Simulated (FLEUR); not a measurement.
# Magnetic state of CeCuSn from several starts, part 2 of 3

Wanted: the moments of CeCuSn and the energy of each order that was tried.

FLEUR MaX-R8.1; PBE with U = 6 eV on Ce f; all-electron FLAPW, Dirac cores, scalar-relativistic bands.

So far, largest spin moment in the muffin-tin sphere (μB): step 2 (run 1 (ferro ++)) 0.923.

### 3. Order 2, typed as antiferro +-

Reversing part of the moments tests the sign of the couplings between them.

Input file inp.xml:

```
<?xml version="1.0" encoding="UTF-8" standalone="no"?>
<fleurInput fleurInputVersion="0.39">
   <comment>
      CeCuSn
   </comment>
   <calculationSetup>
      <cutoffs Kmax="3.6" Gmax="10.8" GmaxXC="10.8" numbands="0"/>
      <scfLoop itmax="120" minDistance="0.0001" maxIterBroyd="15" imix="Anderson" alpha="0.05" precondParam="0.0" spinf="2.0" sdNocoIR="T"/>
      <coreElectrons ctail="T" frcor="F" kcrel="0" coretail_lmax="0"/>
      <xcFunctional name="pbe" relativisticCorrections="F"/>
      <magnetism jspins="2"/>
      <soc l_soc="F" theta="0.0" phi="0.0" spav="F"/>
      <expertModes spex="0" secvar="F"/>
      <geometryOptimization l_f="F" forcealpha="1.0" forcemix="BFGS" epsdisp="0.00001" epsforce="0.00001"/>
      <ldaU l_linMix="F" mixParam="0.05" spinf="1.0"/>
   </calculationSetup>
   <cell>
      <bzIntegration valenceElectrons="74.0" mode="hist" fermiSmearingEnergy="0.00367493">
         <kPointListSelection listName="default-1"/>
         <xi:include xmlns:xi="http://www.w3.org/2001/XInclude" href="kpts.xml"> </xi:include>
      </bzIntegration>
      <xi:include xmlns:xi="http://www.w3.org/2001/XInclude" href="sym.xml"> </xi:include>
      <bulkLattice scale="1.0">
         <bravaisMatrix>
            <row-1>    8.6606148289851088     0.0000000000188973     0.0000000000000000</row-1>
            <row-2>   -4.3303074145020028     7.5003124542969122     0.0000000000000000</row-2>
            <row-3>    0.0000000000000000     0.0000000000000000    14.8626959699789989</row-3>
         </bravaisMatrix>
      </bulkLattice>
   </cell>
   <atomSpecies>
      <species name="Cerium (Ce1.000" element="Ce" atomicNumber="58">
         <mtSphere radius="2.8" gridPoints="925" logIncrement="0.014"/>
         <atomicCutoffs lmax="10" lnonsphr="8"/>
         <electronConfig flipSpins="F">
            <coreConfig>(1s1/2) (2s1/2) (2p1/2) (2p3/2) (3s1/2) (3p1/2) (3p3/2) (4s1/2) (3d3/2) (3d5/2) (4p1/2) (4p3/2) (4d3/2) (4d5/2)</coreConfig>
            <valenceConfig>(5s1/2) (5p1/2) (5p3/2) (6s1/2) (5d3/2) (5d5/2) (4f5/2) (4f7/2)</valenceConfig>
            <stateOccupation state="(5d3/2)" spinUp="0.2" spinDown="0.2"/>
            <stateOccupation state="(5d5/2)" spinUp="0.3" spinDown="0.3"/>
            <stateOccupation state="(4f5/2)" spinUp="0.4285714285714" spinDown="0.0"/>
            <stateOccupation state="(4f7/2)" spinUp="0.5714285714286" spinDown="0.0"/>
         </electronConfig>
         <energyParameters s="6" p="6" d="5" f="4"/>
         <ldaU l="3" U="6.0" J="0.0" l_amf="F"/>
         <lo type="SCLO" l="0" n="5" eDeriv="0"/>
         <lo type="SCLO" l="1" n="5" eDeriv="0"/>
      </species>
      <species name="Cerium (Ce-1.000" element="Ce" atomicNumber="58">
         <mtSphere radius="2.8" gridPoints="925" logIncrement="0.014"/>
         <atomicCutoffs lmax="10" lnonsphr="8"/>
         <electronConfig flipSpins="F">
            <coreConfig>(1s1/2) (2s1/2) (2p1/2) (2p3/2) (3s1/2) (3p1/2) (3p3/2) (4s1/2) (3d3/2) (3d5/2) (4p1/2) (4p3/2) (4d3/2) (4d5/2)</coreConfig>
            <valenceConfig>(5s1/2) (5p1/2) (5p3/2) (6s1/2) (5d3/2) (5d5/2) (4f5/2) (4f7/2)</valenceConfig>
            <stateOccupation state="(5d3/2)" spinUp="0.2" spinDown="0.2"/>
            <stateOccupation state="(5d5/2)" spinUp="0.3" spinDown="0.3"/>
            <stateOccupation state="(4f5/2)" spinUp="0.0" spinDown="0.4285714285714"/>
            <stateOccupation state="(4f7/2)" spinUp="0.0" spinDown="0.5714285714286"/>
         </electronConfig>
         <energyParameters s="6" p="6" d="5" f="4"/>
         <ldaU l="3" U="6.0" J="0.0" l_amf="F"/>
         <lo type="SCLO" l="0" n="5" eDeriv="0"/>
         <lo type="SCLO" l="1" n="5" eDeriv="0"/>
      </species>
      <species name="Copper (Cu)" element="Cu" atomicNumber="29">
         <mtSphere radius="2.44" gridPoints="807" logIncrement="0.015"/>
         <atomicCutoffs lmax="10" lnonsphr="8"/>
         <electronConfig flipSpins="F">
            <coreConfig>(1s1/2) (2s1/2) (2p1/2) (2p3/2) (3s1/2) (3p1/2) (3p3/2)</coreConfig>
            <valenceConfig>(4s1/2) (3d3/2) (3d5/2)</valenceConfig>
            <stateOccupation state="(4s1/2)" spinUp="0.500000" spinDown="0.500000"/>
         </electronConfig>
         <energyParameters s="4" p="4" d="3" f="4"/>
      </species>
      <species name="Tin (Sn)" element="Sn" atomicNumber="50">
         <mtSphere radius="2.44" gridPoints="807" logIncrement="0.016"/>
         <atomicCutoffs lmax="10" lnonsphr="8"/>
         <electronConfig flipSpins="F">
            <coreConfig>(1s1/2) (2s1/2) (2p1/2) (2p3/2) (3s1/2) (3p1/2) (3p3/2) (4s1/2) (3d3/2) (3d5/2) (4p1/2) (4p3/2)</coreConfig>
            <valenceConfig>(5s1/2) (4d3/2) (4d5/2) (5p1/2) (5p3/2)</valenceConfig>
            <stateOccupation state="(5p1/2)" spinUp="0.333333" spinDown="0.333333"/>
            <stateOccupation state="(5p3/2)" spinUp="0.666667" spinDown="0.666667"/>
         </electronConfig>
         <energyParameters s="5" p="5" d="5" f="4"/>
         <lo type="SCLO" l="2" n="4" eDeriv="0"/>
      </species>
   </atomSpecies>
   <atomGroups>
      <atomGroup species="Cerium (Ce1.000">
         <relPos label="                   1">.0000000000 .0000000000 .0000000000</relPos>
         <force calculate="T" relaxXYZ="TTT"/>
      </atomGroup>
      <atomGroup species="Cerium (Ce-1.000">
         <relPos label="                   2">.0000000000 .0000000000 1.000/2.000</relPos>
         <force calculate="T" relaxXYZ="TTT"/>
      </atomGroup>
      <atomGroup species="Copper (Cu)">
         <relPos label="                   3">1.000/3.000 -1.000/3.000 1.000/4.000</relPos>
         <relPos label="                   4">-1.000/3.000 1.000/3.000 -1.000/4.000</relPos>
         <force calculate="T" relaxXYZ="TTT"/>
      </atomGroup>
      <atomGroup species="Tin (Sn)">
         <relPos label="                   5">1.000/3.000 -1.000/3.000 -1.000/4.000</relPos>
         <relPos label="                   6">-1.000/3.000 1.000/3.000 1.000/4.000</relPos>
         <force calculate="T" relaxXYZ="TTT"/>
      </atomGroup>
   </atomGroups>
   <output dos="F" band="F" slice="F">
      <bandDOS minEnergy="-.5*Htr" maxEnergy="0.5*Htr" sigma="0.015" storeEVData="T"/>
      <plotting iplot="0" polar="F">
         <plot TwoD="T" vec1="  1.0  0.0  0.0" vec2="  0.0  1.0  0.0" vec3="  0.0  0.0  1.0" zero="  0.0  0.0  0.0" file="plot"/>
      </plotting>
      <moessbauerParams electricFieldGradient="F" isomerShift="F" coreHyperfine="F" valenceHyperfine="F"/>
   </output>
</fleurInput>
```

Input file crystal.txt:

```
CeCuSn
&input film=F cartesian=F /
4.58299999997  0.00000000001  0.00000000000
-2.29149999999  3.96899442552  0.00000000000
0.00000000000  0.00000000000  7.86500000000
1.8897261246
1.0 1.0 1.0

6
58 0.00000000000  0.00000000000  0.00000000000 : 1.000
58 0.00000000000  0.00000000000  0.50000000000 : -1.000
29 0.33333333333  0.66666666667  0.25000000000
29 0.66666666667  0.33333333333  0.75000000000
50 0.33333333333  0.66666666667  0.75000000000
50 0.66666666667  0.33333333333  0.25000000000

&kpt div1=10 div2=10 div3=6 gamma=T /
```

Command:

```
> OMP_NUM_THREADS=1 inpgen -f crystal.txt > inpgen.log  # inp.xml is then edited as shown
> OMP_NUM_THREADS=1 mpirun -n 8 fleur_MPI > fleur.log
```

Output:

```text
[banner, memory and clock lines left out]
Welcome to FLEUR        (www.flapw.de)
      MaX-Release 8.1          (www.max-centre.eu)

 ========== k-point set info ==========
 Selected k-point list: default-1
 k-point list type: mesh
 10 x 10 x 6
 Number of k points: 72

 ------------Calculation Setup---------------------------
 Number of PE/node        :            8
 Number of OMP-threads    :            1
 k-points in parallel     :            8
 pe's per k-point         :            1
 No of k-point loops      :            9
 Eigenvalue solver        :       lapack
 Number of basis functions:          835
 Approximate size of matrices (H+S) per k-point:         0.010 GB
 Iteration:     1   Distance:      29.59425212 me/bohr^3
 Iteration:     2   Distance:      13.76337304 me/bohr^3
 Iteration:     3   Distance:       9.23291521 me/bohr^3
 Iteration:     4   Distance:      22.26060155 me/bohr^3
 Iteration:     5   Distance:      20.72898463 me/bohr^3
 Iteration:     6   Distance:       4.53431406 me/bohr^3
 Iteration:     7   Distance:       3.45378226 me/bohr^3
 Iteration:     8   Distance:       3.82840488 me/bohr^3
 Iteration:     9   Distance:       3.50266737 me/bohr^3
 Iteration:    10   Distance:       2.91620859 me/bohr^3
[... 38 iterations left out ...]
 Iteration:    49   Distance:       0.00540487 me/bohr^3
 Iteration:    50   Distance:       0.00311690 me/bohr^3
 Iteration:    51   Distance:       0.00365319 me/bohr^3
 Iteration:    52   Distance:       0.00429874 me/bohr^3
 Iteration:    53   Distance:       0.00329594 me/bohr^3
 Iteration:    54   Distance:       0.00117173 me/bohr^3
 Iteration:    55   Distance:       0.00033359 me/bohr^3
 Iteration:    56   Distance:       0.00069561 me/bohr^3
 Iteration:    57   Distance:       0.00011371 me/bohr^3
 Iteration:    58   Distance:       0.00008682 me/bohr^3

 ********************************************************************
 Run finished successfully
 Stop message:
   all done
 ********************************************************************

--- out.xml (last complete iteration) ---
<iteration numberForCurrentRun="   58" overallNumber="   58">
         [... left out ...]
         <bandgap value="0.0000010083" units="eV"/>
         <sumValenceSingleParticleEnergies value="-8.1218970785" units="Htr"/>
         <FermiEnergy value="0.3260870791" units="Htr"/>
         <valenceDensity>
            <mtCharges spin="1">
               <mtCharge atomType="1" total="5.2803232" s="1.0342875" p="2.8752800" d="0.4315889" f="0.9375027"/>
               <mtCharge atomType="2" total="4.3258691" s="1.0323076" p="2.8699152" d="0.3916642" f="0.0303845"/>
               <mtCharge atomType="3" total="5.1420693" s="0.2734555" p="0.2054830" d="4.6568507" f="0.0050413"/>
               <mtCharge atomType="4" total="5.9437067" s="0.4837054" p="0.5160854" d="4.9362723" f="0.0062164"/>
            </mtCharges>
            <mtCharges spin="2">
               <mtCharge atomType="1" total="4.3258690" s="1.0323076" p="2.8699152" d="0.3916640" f="0.0303846"/>
               <mtCharge atomType="2" total="5.2803170" s="1.0342875" p="2.8752800" d="0.4315884" f="0.9374970"/>
               <mtCharge atomType="3" total="5.1420694" s="0.2734555" p="0.2054830" d="4.6568508" f="0.0050413"/>
               <mtCharge atomType="4" total="5.9437069" s="0.4837054" p="0.5160856" d="4.9362722" f="0.0062164"/>
            </mtCharges>
            <spinDependentCharge spin="1" total="37.0000033" interstitial="5.2222588" mtSpheres="31.7777445"/>
            <spinDependentCharge spin="2" total="36.9999967" interstitial="5.2222580" mtSpheres="31.7777387"/>
            <totalCharge value="74.0000000000"/>
         </valenceDensity>
         [... left out ...]
         <magneticMomentsInMTSpheres units="muBohr">
            <globalMagMoment atomType="1" vec="0.00000   0.00000   0.95446"/>
            <localMagMoment atomType="1" vec="0.00000   0.00000   0.95446"/>
            <globalMagMoment atomType="2" vec="0.00000   0.00000  -0.95445"/>
            <localMagMoment atomType="2" vec="0.00000   0.00000  -0.95445"/>
            <globalMagMoment atomType="3" vec="0.00000   0.00000   0.00000"/>
            <localMagMoment atomType="3" vec="0.00000   0.00000   0.00000"/>
            <globalMagMoment atomType="4" vec="0.00000   0.00000   0.00000"/>
            <localMagMoment atomType="4" vec="0.00000   0.00000   0.00000"/>
         </magneticMomentsInMTSpheres>
         [... left out ...]
         <totalEnergy value="   -33399.0520759367" units="Htr">
            <sumOfEigenvalues value="   -20285.0615612795">
               <coreElectrons value="-20276.9396642010"/>
               <valenceElectrons value="-8.1218970785"/>
            </sumOfEigenvalues>
            <densityCoulombPotentialIntegral value="-54531.8998026131"/>
            <densityEffectivePotentialIntegral value="-55688.7665418901"/>
            <chargeDenXCDenIntegral value="-886.6793405927"/>
            <FockExchangeEnergyValence value="0.0000000000"/>
            <FockExchangeEnergyCore value="0.0000000000"/>
         [... left out ...]
            <dftUCorrection value="-0.0926497086"/>
            <tkbTimesEntropy value="0.0120609865"/>
            <freeEnergy value="-33399.0641369232"/>
            <extrapolationTo0K value="-33399.0581064300"/>
         </totalEnergy>
         [... left out ...]
         <ldaUDensityMatrixConvergence>
            <distance spin="1" distance="0.000009"/>
            <distance spin="2" distance="0.000011"/>
         </ldaUDensityMatrixConvergence>
         <densityConvergence units="me/bohr^3">
            <chargeDensity spin="1" distance="0.0000425507"/>
            <chargeDensity spin="2" distance="0.0000742609"/>
            <overallChargeDensity distance="0.0000843344"/>
            <spinDensity distance="0.0000868227"/>
         </densityConvergence>
      </iteration>
```

Wall time 7.1 min (8 MPI ranks of Arm Neoverse V1, shared host); peak memory 0.88 GiB; 57 min of CPU time.

Spin moment in the muffin-tin sphere by atom:

```
atom  spin moment in the muffin-tin sphere (μB)
 Ce1                                      0.955
 Ce2                                     -0.954
 Cu3                                      0.000
 Cu4                                      0.000
 Sn5                                      0.000
 Sn6                                      0.000
```

Read from the output:

```
free energy                                                       : -908834.8345 eV
program's band gap on this mesh (in a metal only a level spacing) : 1.01e-6 eV
magnetization                                                     : 0 μB
final state                                                       : antiferromagnetic
```

It lies 5.33 meV a seeded atom under the first start, and its largest moment is 0.954 μB against 0.923 μB.

### 4. The states side by side

Free energies are divided by the number of seeded atoms.

Orders:

```
       start        final state  typed order kept  energy over the lowest (meV a seeded atom)  largest sphere moment (μB)  net moment (μB a primitive cell)  mesh matched  CPU time (s)
    ferro ++      ferromagnetic               yes                                       5.333                      0.9226                             1.815           yes          2477
antiferro +-  antiferromagnetic               yes                                           0                      0.9545                                 0           yes          3418
```

[end of part 2 of 3]

[Logs and program files are shortened in this print: banners, set-up blocks, solver, clock and traceback lines can be left out without a mark of their own.]

[Logs are printed without paths, hosts, clocks, repeated set-up lines and the standing remarks that a program may print on its own settings, such as how far it seeks lower states.]

[Hosts, paths, dates, database ids (printed as entryN), source tags and the programs' standing remarks are cut or masked in the printed files.]

[Where a cell is said to come from a database of computed structures, the database is the Materials Project.]
